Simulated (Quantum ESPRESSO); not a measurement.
## Magnetic state of YFe2Si2 from several starts: run 1 (ferro ++)

Quantum ESPRESSO 7.5; PBEsol; plane waves with GBRV 1.5 PBEsol potentials, no spin-orbit coupling.

The signs are those of the starting moments on the seeded atoms, the atoms that are given a moment.

File pw.in:

```
&CONTROL
  calculation = 'scf'
  prefix = 'pwscf'
  outdir = './tmp'
  pseudo_dir = './pseudo'
  disk_io = 'nowf'
/
&SYSTEM
  ibrav = 0
  nat = 5
  ntyp = 3
  ecutwfc = 40
  ecutrho = 280
  nbnd = 38
  occupations = 'smearing'
  smearing = 'fd'
  degauss = 0.00734986
  nspin = 2
  starting_magnetization(1) = 0
  starting_magnetization(2) = 0.175
  starting_magnetization(3) = 0
/
&ELECTRONS
  conv_thr = 1d-08
  electron_maxstep = 150
  mixing_beta = 0.3
/
ATOMIC_SPECIES
Y      88.9058 y_pbesol_v1.4.uspp.F.UPF
Fe     55.8450 fe_pbesol_v1.5.uspp.F.UPF
Si     28.0850 si_pbesol_v1.uspp.F.UPF
CELL_PARAMETERS angstrom
  -1.9615000000    1.9615000000    4.9755000000
   1.9615000000   -1.9615000000    4.9755000000
   1.9615000000    1.9615000000   -4.9755000000
ATOMIC_POSITIONS crystal
Y       0.0000000000    0.0000000000    0.0000000000
Fe      0.7500000000    0.2500000000    0.5000000000
Fe      0.2500000000    0.7500000000    0.5000000000
Si      0.6373464200    0.6373464200    0.0000000000
Si      0.3626535800    0.3626535800    0.0000000000
K_POINTS automatic
10 10 10 0 0 0
```

On the command line:

```sh
OMP_NUM_THREADS=1 mpirun -n 4 pw.x -nk 4 -in pw.in > pw.out
```

Before running it: what should come out for the spin moment in the atom's sphere?

The site moments add up to 0.44 μB, as the cell's moment does. Symmetry leaves 3 kinds of site among the 5 atoms, and equivalent atoms carry values of equal size.

Spin density in the ac plane of the conventional cell at fractional y = 0.000, with atoms of Y and Fe and Si within 0.2 Å of it.

Valence density in the ac plane of the conventional cell at fractional y = 0.000, with atoms of Y and Fe and Si within 0.2 Å of it. It is the smooth field of the valence electrons, not physical close to the nuclei.

Spin moment in the atom's sphere by atom:

| atom | spin moment in the atom's sphere (μB) |
| --- | --- |
| Y1 | -0.006 |
| Fe2 | 0.234 |
| Fe3 | 0.234 |
| Si4 | -0.010 |
| Si5 | -0.010 |

Numbers from this step:

```yaml
magnetization: 0.447 μB
absolute_magnetization: 0.546 μB
final_state: ferromagnetic
```

Values in e/Å³, 24 rows by 14 columns, each cell a mean:
```
 0.00  0.00  0.00  0.00  0.00  0.00  0.00  0.00  0.00  0.00  0.00  0.00  0.00  0.00
 0.00  0.00  0.00  0.00  0.00  0.00  0.00  0.00  0.00  0.00  0.00  0.00  0.00  0.00
 0.00  0.00  0.00  0.00  0.00  0.00  0.00  0.00  0.00  0.00  0.00  0.00  0.00  0.00
 0.00  0.00  0.00  0.00  0.00  0.01  0.01  0.01  0.01  0.01  0.00  0.00  0.00  0.00
 0.00  0.00  0.00  0.00  0.02  0.05  0.10  0.09  0.08  0.03  0.01  0.00  0.00  0.00
 0.00  0.00  0.00  0.00  0.03  0.13  0.38  0.45  0.27  0.07  0.01  0.00  0.00  0.00
 0.00  0.00  0.00  0.00  0.02  0.10  0.28  0.31  0.21  0.06  0.01  0.00  0.00  0.00
 0.00  0.00  0.00  0.00  0.01  0.02  0.03  0.03  0.03  0.02  0.00  0.00  0.00  0.00
-0.01  0.00  0.00  0.00  0.00  0.00  0.00  0.00  0.00  0.00  0.00  0.00  0.00 -0.01
 0.00  0.00  0.00  0.00  0.00  0.00  0.00  0.00  0.00  0.00  0.00  0.00  0.00  0.00
 0.00  0.00  0.00  0.00  0.00  0.00  0.00  0.00  0.00  0.00  0.00  0.00  0.00  0.00
 0.00  0.00  0.00  0.00  0.00  0.00  0.00  0.00  0.00  0.00  0.00  0.00  0.00  0.00
 0.00  0.00  0.00  0.00  0.00  0.00  0.00  0.00  0.00  0.00  0.00  0.00  0.00  0.00
 0.00  0.00  0.00  0.00  0.00  0.00  0.00  0.00  0.00  0.00  0.00  0.00  0.00  0.00
-0.01  0.00  0.00  0.00  0.00  0.00  0.00  0.00  0.00  0.00  0.00  0.00  0.00  0.00
-0.01  0.00  0.00  0.00  0.00  0.01  0.01  0.01  0.01  0.00  0.00  0.00  0.00  0.00
 0.00  0.00  0.00  0.00  0.01  0.05  0.10  0.09  0.08  0.03  0.01  0.00  0.00  0.00
 0.00  0.00  0.00  0.00  0.02  0.13  0.39  0.46  0.28  0.07  0.01  0.00  0.00  0.00
 0.00  0.00  0.00  0.00  0.02  0.10  0.27  0.31  0.21  0.06  0.01  0.00  0.00  0.00
 0.00  0.00  0.00  0.00  0.01  0.02  0.03  0.03  0.03  0.02  0.01  0.00  0.00  0.00
 0.00  0.00  0.00  0.00  0.00  0.00  0.00  0.00  0.00  0.00  0.00  0.00  0.00  0.00
 0.00  0.00  0.00  0.00  0.00  0.00  0.00  0.00  0.00  0.00  0.00  0.00  0.00  0.00
 0.00  0.00  0.00  0.00  0.00  0.00  0.00  0.00  0.00  0.00  0.00  0.00  0.00  0.00
 0.00  0.00  0.00  0.00  0.00  0.00  0.00  0.00  0.00  0.00  0.00  0.00  0.00  0.00
```
Columns run along a (3.9 Å), rows up along c (10.0 Å), edges of the conventional cell, whose origin can differ from the input's. Atoms in or near the plane, at fractional coordinates: Y at (0.00, 0.00), Fe at (0.50, 0.75), Fe at (0.50, 0.25), Si at (0.00, 0.64), Si at (0.00, 0.36).

Ten steps, logarithmic in the rise over the least value, from '_' (0 e/Å³) to '@' (22 e/Å³), each cell a mean:
```
==++++--..__________..==++++
++==--..______________::--==
....____________________....
________....::::::..________
______..::==####**--..______
........==##@@@@@@**::......
....::::--**@@@@%%++::::....
__..::::::--++++==--::::..__
==....::..............::..--
..........________........__
........______________......
......__________________....
......________________......
........____________........
--__........____............
--....::::::::::::::::::..::
....::::--++####**==::::::..
......::==##@@@@@@**::......
____....--**@@@@%%++::..____
________..--==++==::..______
__________........__________
::::..________________....::
++++==::____________..--==++
--++++--..__________..==++==
```
Columns run along a (3.9 Å), rows up along c (10.0 Å), edges of the conventional cell, whose origin can differ from the input's. Atoms in or near the plane, at fractional coordinates: Y at (0.00, 0.00), Fe at (0.50, 0.75), Fe at (0.50, 0.25), Si at (0.00, 0.64), Si at (0.00, 0.36).

Wall times in the study that this comes from, which may hold more runs than are used here (YFe2Si2, cutoff 544.2 eV), all on 4 MPI ranks of Intel Xeon Platinum 8375C at 2.90GHz (Ice Lake), shared host:

| program | run | level | atoms | k-mesh | runs | wall time |
| --- | --- | --- | --- | --- | --- | --- |
| Quantum ESPRESSO's pw.x | SCF | PBEsol, spin-polarised | 5 | 10×10×10 | 1 | 2.9 min |
| Quantum ESPRESSO's pw.x | SCF | PBEsol, spin-polarised | 10 | 10×5×10 | 1 | 19 min |
| Quantum ESPRESSO's pw.x | SCF | PBEsol, spin-polarised | 10 | 5×10×10 | 2 | 8.1 to 12 min each |
| Quantum ESPRESSO's pw.x | SCF | PBEsol | 5 | 10×10×10 | 1 | 60 s |
| Quantum ESPRESSO's projwfc.x | projections | PBEsol, spin-polarised | 10 | 5×10×10 | 1 | 8.9 s |

Each time is that of one step. Some steps read the files of earlier runs, which need not all be listed here.

[Logs and program files are shortened in this print: banners, set-up blocks, solver, clock and traceback lines can be left out without a mark of their own.]

[Logs are printed without paths, hosts, clocks, repeated set-up lines and the standing remarks that a program may print on its own settings, such as how far it seeks lower states.]

[Hosts, paths, dates, database ids (printed as entryN), source tags and the programs' standing remarks are cut or masked in the printed files.]

[Where a cell is said to come from a database of computed structures, the database is the Materials Project.]
